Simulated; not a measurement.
## H_F in LiF (Fm-3m), charge −1

One charge state (−1) of a hydrogen on a lattice site in LiF (Fm-3m), run in a cell of 54 host atoms with 1 F taken out and 1 H put in.

Calculated with an electronic-structure code; plane-wave PAW DFT, PBEsol and r2SCAN; relaxation and single points of a defect supercell at fixed charge in a uniform background.

### 1. Set-up

The cell holds 54 atoms: 27 Li, 26 F and 1 H. Cell: a = 8.499 Å, b = 8.499 Å, c = 8.499 Å, α = 60.0°, β = 60.0°, γ = 60.0°. It derives from LiF (space group Fm-3m). Nearest the centre at fractional (0.500, 0.500, 0.500): H28 at 0.00 Å, Li47 at 2.00 Å, Li45 at 2.00 Å, Li51 at 2.00 Å, Li35 at 2.00 Å, Li33 at 2.00 Å, Li29 at 2.00 Å, F44 at 2.83 Å. The cell carries charge −1.

Structure file:

```xyz
54
Lattice="0.0000 6.0099 6.0099 6.0099 0.0000 6.0099 6.0099 6.0099 0.0000" Properties=species:S:1:pos:R:3 pbc="T T T"
Li    0.0000    0.0000    0.0000
F     2.0033    2.0033    2.0033
Li    2.0033    2.0033    0.0000
F     4.0066    4.0066    2.0033
Li    4.0066    4.0066    0.0000
F     6.0099    6.0099    2.0033
Li    2.0033    0.0000    2.0033
F     4.0066    2.0033    4.0066
Li    4.0066    2.0033    2.0033
F     6.0099    4.0066    4.0066
Li    6.0099    4.0066    2.0033
F     8.0132    6.0099    4.0066
Li    4.0066    0.0000    4.0066
F     6.0099    2.0033    6.0099
Li    6.0099    2.0033    4.0066
F     8.0132    4.0066    6.0099
Li    8.0132    4.0066    4.0066
F    10.0165    6.0099    6.0099
Li    0.0000    2.0033    2.0033
F     2.0033    4.0066    4.0066
Li    2.0033    4.0066    2.0033
F     4.0066    6.0099    4.0066
Li    4.0066    6.0099    2.0033
F     6.0099    8.0132    4.0066
Li    2.0033    2.0033    4.0066
F     4.0066    4.0066    6.0099
Li    4.0066    4.0066    4.0066
H     6.0099    6.0099    6.0099
Li    6.0099    6.0099    4.0066
F     8.0132    8.0132    6.0099
Li    4.0066    2.0033    6.0099
F     6.0099    4.0066    8.0132
Li    6.0099    4.0066    6.0099
F     8.0132    6.0099    8.0132
Li    8.0132    6.0099    6.0099
F    10.0165    8.0132    8.0132
Li    0.0000    4.0066    4.0066
F     2.0033    6.0099    6.0099
Li    2.0033    6.0099    4.0066
F     4.0066    8.0132    6.0099
Li    4.0066    8.0132    4.0066
F     6.0099   10.0165    6.0099
Li    2.0033    4.0066    6.0099
F     4.0066    6.0099    8.0132
Li    4.0066    6.0099    6.0099
F     6.0099    8.0132    8.0132
Li    6.0099    8.0132    6.0099
F     8.0132   10.0165    8.0132
Li    4.0066    4.0066    8.0132
F     6.0099    6.0099   10.0165
Li    6.0099    6.0099    8.0132
F     8.0132    8.0132   10.0165
Li    8.0132    8.0132    8.0132
F    10.0165   10.0165   10.0165
```

Known beforehand: the electronic dielectric constant, 2.09, and the static one, 9.46, from a response run on this crystal (DFPT, PBEsol) at that run's own cell.

The cell's shortest repeat is 8.5 Å.

Spin is on, and the cell's moment is fixed at 1 μB.

### 2. Relaxing the atoms, PBEsol

Each atom starts 0.05 Å or so off its site in a random direction: a symmetric start keeps its symmetry, and would miss off-centre moves and Jahn–Teller distortions. Forces are taken at one point at (¼, ¼, ¼). The cell holds 1 electron more than the neutral one, with a uniform background that keeps it neutral on the whole. The electron count is odd, so at least one spin is unpaired; this run locks the moment at 1 μB.

qm1_M1.relax/input.yaml reads:

```yaml
crystal:
  lattice:
    - [0.0, 2.00329385, 2.00329385]
    - [2.00329385, 0.0, 2.00329385]
    - [2.00329385, 2.00329385, 0.0]
  atoms:
    - { symbol: Li, position: [0.0, 0.0, 0.0] }
    - { symbol: F, position: [0.5, 0.5, 0.5] }
  supercell: [3, 3, 3]
  defects: [{ substitution: { at: 27, symbol: H } }]
total_charge: -1
basis:
  ecutwfc: 420
  xc_grid: 2
hamiltonian:
  xc: pbesol
  pseudopotentials: { kind: paw, paw: { folder: soft_1 }, xc_functional: pbe }
kpoints:
  mp_grid: { grid: [1, 1, 1], shift: [0.25, 0.25, 0.25] }
magnetization:
  spin_polarized: true
  initial_magnetization: 1
  spin_locking: { lock_magnetization: hard }
scf:
  occupations: { method: fixed }
  max_iter: 100
output:
  forces: true
  charged_corrections: { epsilon: 2.09, static_epsilon: 9.46 }
relax:
  f_tol: 0.02
  max_steps: 80
  random_displacement: { amplitude: 0.05, seed: 3658 }
checkpoint:
  write: "../qm1_M1.relax.run"
  compress: false
  write_wavefunctions: true
  write_every: 100000
```

Command:

```
$ dft run input.yaml --threads 4 --pin off --max-ram 7536MiB --backend cpu --events-out ev --progress --plain --runs-dir out
```

Numbers of over 12 decimals in the logs are rounded to 6 here.

Log:

```text
[... repeated set-up lines and file paths are left out, and long positions are rounded to six places ...]
Engine: dft, aarch64-unknown-linux-gnu
Pseudopotentials: kind: paw
Pseudopotential: Li, paw, valence charge 3, recommended cutoff 420 eV (normal), soft_1/Li.paw
Pseudopotential: F, paw, valence charge 7, recommended cutoff 420 eV (normal), soft_1/F.paw
Pseudopotential: H, paw, valence charge 1, recommended cutoff 420 eV (normal), soft_1/H.paw
Functional definition: PBEsol
  exchange = pbesol_x
  correlation = pbesol_c
Crystal: 54 atoms, lattice volume = 434.138 Å³
Basis set: ecut = 420 eV, 8441 PW (Γ), exchange–correlation on 120×120×120 points (8 copies of the dense FFT grid, shifted against one another)
Bands: 187, of which v1, the nominal top of the filled ones, is band 133 counted from 1 (132 counted from 0)
Symmetry: 1 space group operations
k-points: 1
Non-local potential: Li, projectors of the file, l = 0: 3, l = 1: 2, l = 2: 1
Non-local potential: F, projectors of the file, l = 0: 2, l = 1: 2, l = 2: 1
Non-local potential: H, projectors of the file, l = 0: 2, l = 1: 1
PAW form: soft (Blöchl's): semilocal exchange-correlation on the pseudo side does not see the compensation charge
PAW frozen core: F, regenerated for the run's functional, and the local potential with it (the file was generated under x = pbe(κ = 0.804, μ = 0.219515), c = pbe(β = 0.066725))
PAW one-centre angular grid: Li, 110 points (default); XC on 64 Gauss nodes
PAW one-centre angular grid: F, 110 points (default); XC on 64 Gauss nodes
PAW one-centre angular grid: H, 110 points (default); XC on 64 Gauss nodes
Initial density: superposition of atomic densities (chi_scale 0.1, normalization cell, long waves kept (reshape's long-wave potential 0.35 eV rms))
Starting moments: Σ|m| = 1 μB on 54 of 54 sites
Initial wavefunctions: pseudopotential atomic-orbital guess
Functional: x = pbesol(κ = 0.804, μ = 0.123457), c = pbesol(β = 0.046)
SCF iter   1: F=—  HF=-26381.183450 eV  |F-HF|=—  |Δ(HF+E_count)|=         —  Δρ=3.86e-2 (↑3.80e-2 ↓3.86e-2)  dr2=2.15e1  dr2_m=7.92e-2  M=1.000 μB ∫|m|=1.007 μB  β_m=0.30  ethr=3.10e-3  ⟨swp⟩=4.0  Hψ=1213  notcnv=0  defer=98
preconditioner: auto → Resta (q_TF=auto, 2.513 Å⁻¹)  ε∞=3.3  [insulator: Δε(μ)=0.271 eV  Ē_g=14.739 eV  n_scr=112 (ndim 8)  ℏωp=22.5 eV  f_vac=0.000  ε∞_Penn≈3.3]
spin=Collinear: Resta preconditioning applied to the charge; magnetization (m = ρ↑ − ρ↓) channel mixes plain (no charge-response kernel on spin).
SCF iter   2: F=—  HF=-26378.910759 eV  |F-HF|=—  |Δ(HF+E_count)|=    2.27e0  Δρ=2.32e-2 (↑2.14e-2 ↓2.32e-2)  dr2=7.34e0  dr2_m=1.85e-2  M=1.000 μB ∫|m|=1.004 μB  β_m=0.47  ethr=3.10e-3  ⟨swp⟩=2.0  Hψ=484  notcnv=0  defer=102
SCF iter   3: F=—  HF=-26379.203011 eV  |F-HF|=—  |Δ(HF+E_count)|=   2.92e-1  Δρ=8.87e-3 (↑8.09e-3 ↓8.87e-3)  dr2=8.41e-1  dr2_m=1.11e-2  M=1.000 μB ∫|m|=1.025 μB  β_m=0.61  ethr=2.77e-3  ⟨swp⟩=2.0  Hψ=402  notcnv=0  defer=97
SCF iter   4: F=—  HF=-26379.297789 eV  |F-HF|=—  |Δ(HF+E_count)|=   9.48e-2  Δρ=1.82e-3 (↑1.72e-3 ↓1.82e-3)  dr2=4.58e-2  dr2_m=6.55e-4  M=1.000 μB ∫|m|=1.029 μB  β_m=0.70  ethr=3.17e-4  ⟨swp⟩=2.5  Hψ=415  notcnv=0  defer=103
SCF iter   5: F=—  HF=-26379.311669 eV  |F-HF|=—  |Δ(HF+E_count)|=   1.39e-2  Δρ=6.98e-4 (↑6.23e-4 ↓6.98e-4)  dr2=4.68e-3  dr2_m=6.79e-5  M=1.000 μB ∫|m|=1.030 μB  β_m=0.75  ethr=1.73e-5  ⟨swp⟩=2.5  Hψ=506  notcnv=0  defer=105
SCF iter   6: F=—  HF=-26379.314000 eV  |F-HF|=—  |Δ(HF+E_count)|=   2.33e-3  Δρ=3.50e-4 (↑3.50e-4 ↓3.05e-4)  dr2=1.01e-3  dr2_m=7.87e-6  M=1.000 μB ∫|m|=1.030 μB  β_m=0.70  ethr=1.77e-6  ⟨swp⟩=2.0  Hψ=513  notcnv=0  defer=105
SCF iter   7: F=—  HF=-26379.314061 eV  |F-HF|=—  |Δ(HF+E_count)|=   6.10e-5  Δρ=4.47e-5 (↑4.47e-5 ↓4.30e-5)  dr2=3.30e-5  dr2_m=3.86e-7  M=1.000 μB ∫|m|=1.030 μB  β_m=0.85  ethr=3.82e-7  ⟨swp⟩=2.5  Hψ=470  notcnv=0  defer=105
SCF iter   8: F=—  HF=-26379.314078 eV  |F-HF|=—  |Δ(HF+E_count)|=   1.70e-5  Δρ=1.22e-5 (↑1.21e-5 ↓1.22e-5)  dr2=1.91e-6  dr2_m=2.79e-8  M=1.000 μB ∫|m|=1.030 μB  β_m=0.85  ethr=3.77e-9  ⟨swp⟩=3.5  Hψ=911  notcnv=0
SCF iter   9: F=-26379.314078 eV  HF=-26379.314079 eV  |F-HF|=3.85e-7  |Δ(HF+E_count)|=   2.21e-8  Δρ=7.16e-6 (↑7.16e-6 ↓7.09e-6)  dr2=5.62e-7  dr2_m=4.95e-9  M=1.000 μB ∫|m|=1.030 μB  ethr=7.21e-10  ⟨swp⟩=2.0  Hψ=647  notcnv=0
SCF 1 converged in 9 iterations: F = -26379.314078 eV  dr2 = 5.62e-7
  greatest PAW one-centre occupation: 1.000 electrons in one spin orbital (limit 2), on the Li atom at site 48 (counted from 0), in its partial waves of l = 0
relax step   1: F+E_penalty+E_count = -26379.31407812 eV  Δ(F+E_penalty+E_count) = +0.000e0 eV  max|allowed force component| = 3.740e-1 eV/Å  Δτ_max = 0.0000 Å  (9 SCF iters, dr2 threshold 1.00e-5 eV, accepted)
[... the SCF cycles and remarks between the steps are left out from here to the last step ...]
relax step   2: F+E_penalty+E_count = -26379.45005852 eV  Δ(F+E_penalty+E_count) = -1.360e-1 eV  max|allowed force component| = 2.390e-1 eV/Å  Δτ_max = 0.0723 Å  (5 SCF iters, dr2 threshold 8.74e-6 eV, accepted)
relax step   3: F+E_penalty+E_count = -26379.60027614 eV  Δ(F+E_penalty+E_count) = -1.502e-1 eV  max|allowed force component| = 3.782e-2 eV/Å  Δτ_max = 0.0567 Å  (6 SCF iters, dr2 threshold 3.57e-6 eV, accepted)
SCF iter   1: F=—  HF=-26379.600918 eV  |F-HF|=—  |Δ(HF+E_count)|=         —  Δρ=5.54e-4 (↑5.06e-4 ↓5.54e-4)  dr2=1.91e-3  dr2_m=1.52e-5  M=1.000 μB ∫|m|=1.029 μB  β_m=0.30  ethr=8.36e-6  ⟨swp⟩=5.0  Hψ=698  notcnv=0  defer=105
SCF iter   2: F=—  HF=-26379.601317 eV  |F-HF|=—  |Δ(HF+E_count)|=   3.98e-4  Δρ=3.97e-4 (↑3.60e-4 ↓3.97e-4)  dr2=1.04e-3  dr2_m=7.21e-6  M=1.000 μB ∫|m|=1.029 μB  β_m=0.65  ethr=7.20e-7  ⟨swp⟩=1.0  Hψ=390  notcnv=0  defer=104
SCF iter   3: F=—  HF=-26379.601727 eV  |F-HF|=—  |Δ(HF+E_count)|=   4.10e-4  Δρ=4.79e-5 (↑4.13e-5 ↓4.79e-5)  dr2=2.48e-5  dr2_m=1.56e-7  M=1.000 μB ∫|m|=1.029 μB  β_m=0.60  ethr=3.91e-7  ⟨swp⟩=2.0  Hψ=539  notcnv=0  defer=100
SCF iter   4: F=—  HF=-26379.602293 eV  |F-HF|=—  |Δ(HF+E_count)|=   5.66e-4  Δρ=1.92e-5 (↑1.90e-5 ↓1.92e-5)  dr2=2.78e-6  dr2_m=9.28e-8  M=1.000 μB ∫|m|=1.029 μB  β_m=0.79  ethr=9.35e-9  ⟨swp⟩=3.0  Hψ=446  notcnv=0  defer=92
SCF iter   5: F=—  HF=-26379.602295 eV  |F-HF|=—  |Δ(HF+E_count)|=   2.05e-6  Δρ=3.38e-6 (↑3.11e-6 ↓3.38e-6)  dr2=1.27e-7  dr2_m=1.29e-9  M=1.000 μB ∫|m|=1.029 μB  β_m=0.90  ethr=1.05e-9  ⟨swp⟩=2.0  Hψ=539  notcnv=0  defer=92
SCF iter   6: F=-26379.602295 eV  HF=-26379.602295 eV  |F-HF|=1.24e-8  |Δ(HF+E_count)|=   9.16e-8  Δρ=1.44e-6 (↑1.44e-6 ↓1.43e-6)  dr2=1.90e-8  dr2_m=1.15e-10  M=1.000 μB ∫|m|=1.029 μB  ethr=3.77e-11  ⟨swp⟩=3.0  Hψ=911  notcnv=0
SCF 4 converged in 6 iterations: F = -26379.602295 eV  dr2 = 1.90e-8
relax step   4: F+E_penalty+E_count = -26379.60229494 eV  Δ(F+E_penalty+E_count) = -2.019e-3 eV  max|allowed force component| = 1.805e-2 eV/Å  Δτ_max = 0.0116 Å  (6 SCF iters, accepted)
NSCF: frozen V_eff on 1 k-points
the band table was solved once a step of the walk had ended and its energy, with any forces and stress, was formed, with the checks that follow a solve (1824 applications of the Hamiltonian). They found nothing against the state; [...]
SCF converged after 6 iterations
Stability checked in part: among states of this total moment the steps that led to this state did not find it unstable. No probe was made; neither looks for a lower state of another moment (fixed_total_moment; see scf.lower_state_search)
Magnetization: 1.0000 μB (133.0000 up, 132.0000 down)
Absolute magnetization: 1.0323 μB (∫|ρ↑−ρ↓|, with the PAW one-centre terms)
Spin contamination: 0.0004 ħ² per cell (⟨S²⟩ above its minimum at these occupations)
Per-site moments (μB) at R_I (Å): [(0.00831716, 0.827903), (0.00291955, 0.826616), (0.00591063, 0.824091), [... 51 left out ...]
Free energy (F): -26379.602295 eV
Harris-Foulkes:  -26379.602295 eV  (|F-HF|=1.24e-8)
Internal energy: -26379.602295 eV  (E = F + TS)
E sigma→0 (E₀):  -26379.602295 eV
Fermi energy:    10.073028 (↑ 10.073028, ↓ 2.879384) eV
--- Per-component energies (eV) ---
  E_band       = -3131.943917
  E_kinetic    = 5655.897516
  E_local      = -17317.818966  (includes V_loc(G=0)·N_el)
  E_nonlocal   = 1752.990500
  E_hartree    = 6018.768031
  E_xc         = -2259.685594
  E_vxc        = -2919.781250  (∫ρ·V_xc dr)
  E_paw        = -5767.046132  (= ΣΔE_a)
  E_vpaw       = -2340.805641  (= ΣTr[D̂ρ^β])
  E_aug_tail   = 0.024935  (compensation charges beyond the density's cutoff)
  E_ewald      = -14463.836095
  E_core_change = 1.103509  (= ΣΔE_core)
  E_smearing   = -0.000000  (= −TS)
  E_closure    = 0.000000  (closes the sum)
  E_deformation_potential = -15.646031  (in the stress; not in F)
  Σ components = -26379.602295   (vs F -26379.602295, Δ=0.00e0)
--- Forces (eV/Å), atoms counted from 1 ---
  atom   1  Li    -0.00022298     0.00127538    -0.00202090
  atom   2  F      0.00260418     0.00705515    -0.00594522
  [... 7 atoms left out ...]
  atom  10  F      0.00337604     0.00455535     0.00249927
  [... 13 atoms left out ...]
  atom  24  F     -0.01701647    -0.00670106     0.00722178
  [... 1 atom left out ...]
  atom  26  F      0.00537623     0.00683743    -0.00893759
  [... 1 atom left out ...]
  atom  28  H     -0.00045605     0.00038939    -0.00018519
  atom  29  Li     0.00174919     0.00035236    -0.00317315
  [... 3 atoms left out ...]
  atom  33  Li    -0.00318662    -0.00268151     0.00259028
  [... 1 atom left out ...]
  atom  35  Li     0.00473719     0.00297018    -0.00210844
  [... 9 atoms left out ...]
  atom  45  Li    -0.00462812    -0.00294183     0.00243284
  [... 1 atom left out ...]
  atom  47  Li     0.00301092     0.00232637     0.00063401
  [... 3 atoms left out ...]
  atom  51  Li    -0.00413574    -0.00083531     0.00390010
  [... 3 atoms left out ...]
  max |Σ_I F_I| component: 6.36e-6 eV/Å
--- Charged-cell corrections in eV (Makov–Payne, q = -1.000 e, ε = 9.460) ---
  F (periodic)     = -26379.602295  (uncorrected; the corrections below are reported, never added to it)
  E_corr1          = +0.290309  (monopole, q²α_M/2εL)
  F Makov-Payne    = -26379.311986  (F + E_corr1; no measured alignment; for a localised charge, not one spread in a band: unchecked)
  no potential alignment in this run, which stands beside a crystal: run the host's input off dft write-host-input, and read the two finished runs by dft place-levels (neither reads a slab, a wire or a sheet, whose cell leaves a vacuum)
--- Band table (eV) ---
  k-point 0 ↑: bands = ["-39.3316", "-39.3031", "-39.2951", "-39.2935", [... 179 left out ...] "18.1061", "18.4886", "18.9116", "18.9222"]
  k-point 0 ↓: bands = ["-39.3145", "-39.2858", "-39.2780", "-39.2765", [... 179 left out ...] "18.2447", "18.6162", "18.9942", "19.0043"]
--- Relaxed structure (4 steps of the walk, 4 accepted, 0 SCFs on fresh bases) ---
  F+E_penalty+E_count = -26379.60229494 eV   max|allowed force component| = 1.805e-2 eV/Å
  atoms:
    - { symbol: Li, position: [8.265357555697371e-5, 0.000211, 0.000401] }
    - { symbol: F, position: [0.166850, 0.167022, 0.166950] }
    [... 7 atoms left out ...]
    - { symbol: F, position: [0.167277, 0.500698, 0.500859] }
    [... 13 atoms left out ...]
    - { symbol: F, position: [0.499928, 0.167770, 0.833217] }
    [... 1 atom left out ...]
    - { symbol: F, position: [0.500734, 0.500881, 0.167337] }
    [... 1 atom left out ...]
    - { symbol: H, position: [0.500093, 0.500187, 0.500443] }
    - { symbol: Li, position: [0.333307, 0.333359, 0.667294] }
    [... 3 atoms left out ...]
    - { symbol: Li, position: [0.333282, 0.667052, 0.333588] }
    [... 1 atom left out ...]
    - { symbol: Li, position: [0.333331, 0.666894, 0.667109] }
    [... 9 atoms left out ...]
    - { symbol: Li, position: [0.666918, 0.333528, 0.333610] }
    [... 1 atom left out ...]
    - { symbol: Li, position: [0.666928, 0.333293, 0.667216] }
    [... 3 atoms left out ...]
    - { symbol: Li, position: [0.666944, 0.667076, 0.333486] }
    [... 3 atoms left out ...]
```

It took 28 s on 4 threads of Arm Neoverse V1, shared host; peak memory 1.2 GiB.

Step by step:

| step | energy less that of the first step (eV) | largest force component (eV/Å) |
| --- | --- | --- |
| 1 | 0.0000 | 0.3740 |
| 2 | -0.1360 | 0.2390 |
| 3 | -0.2862 | 0.0378 |
| 4 | -0.2882 | 0.0181 |

The atoms that moved most (Å, from the sites as typed, ahead of the random displacement, the mean shift of all atoms taken out):

| atom | dx | dy | dz | length |
| --- | --- | --- | --- | --- |
| F26 | 0.006 | 0.005 | 0.008 | 0.011 |
| F46 | -0.007 | -0.006 | -0.005 | 0.011 |
| F30 | -0.005 | -0.005 | -0.008 | 0.011 |
| F34 | -0.006 | -0.006 | -0.005 | 0.011 |
| F10 | 0.006 | 0.006 | 0.006 | 0.010 |
| F22 | 0.006 | 0.006 | 0.006 | 0.010 |
| F8 | -0.006 | -0.007 | -0.004 | 0.010 |
| F36 | 0.006 | 0.006 | 0.003 | 0.009 |

The largest force component ends at 0.0181 eV/Å, within the tolerance of 0.02 eV/Å. The energy fell by 0.29 eV, counted from the randomly displaced start.

Neighbours of H28 at the end:

| atom | distance (Å) |
| --- | --- |
| Li35 | 2.004 |
| Li45 | 2.004 |
| Li47 | 2.005 |
| Li29 | 2.005 |
| Li33 | 2.005 |
| Li51 | 2.006 |
| F34 | 2.825 |
| F10 | 2.825 |
| F46 | 2.825 |
| F22 | 2.825 |
| F30 | 2.825 |
| F26 | 2.825 |
| F16 | 2.826 |
| F12 | 2.827 |
| F32 | 2.827 |
| F40 | 2.827 |

(Part 1 of 2 ends here.)

[Logs are printed without paths, hosts, clocks, repeated set-up lines and the standing remarks that a program may print on its own settings, such as how far it seeks lower states.]

[Hosts, paths, dates, database ids (printed as entryN), source tags and the programs' standing remarks are cut or masked in the printed files.]

[A defect's name tells the site on which it was built; relaxed atoms can leave that site.]

[For some hosts the program warned that the k-mesh of the response run may be too coarse for force constants and the static dielectric constant; such warnings are not shown here.]
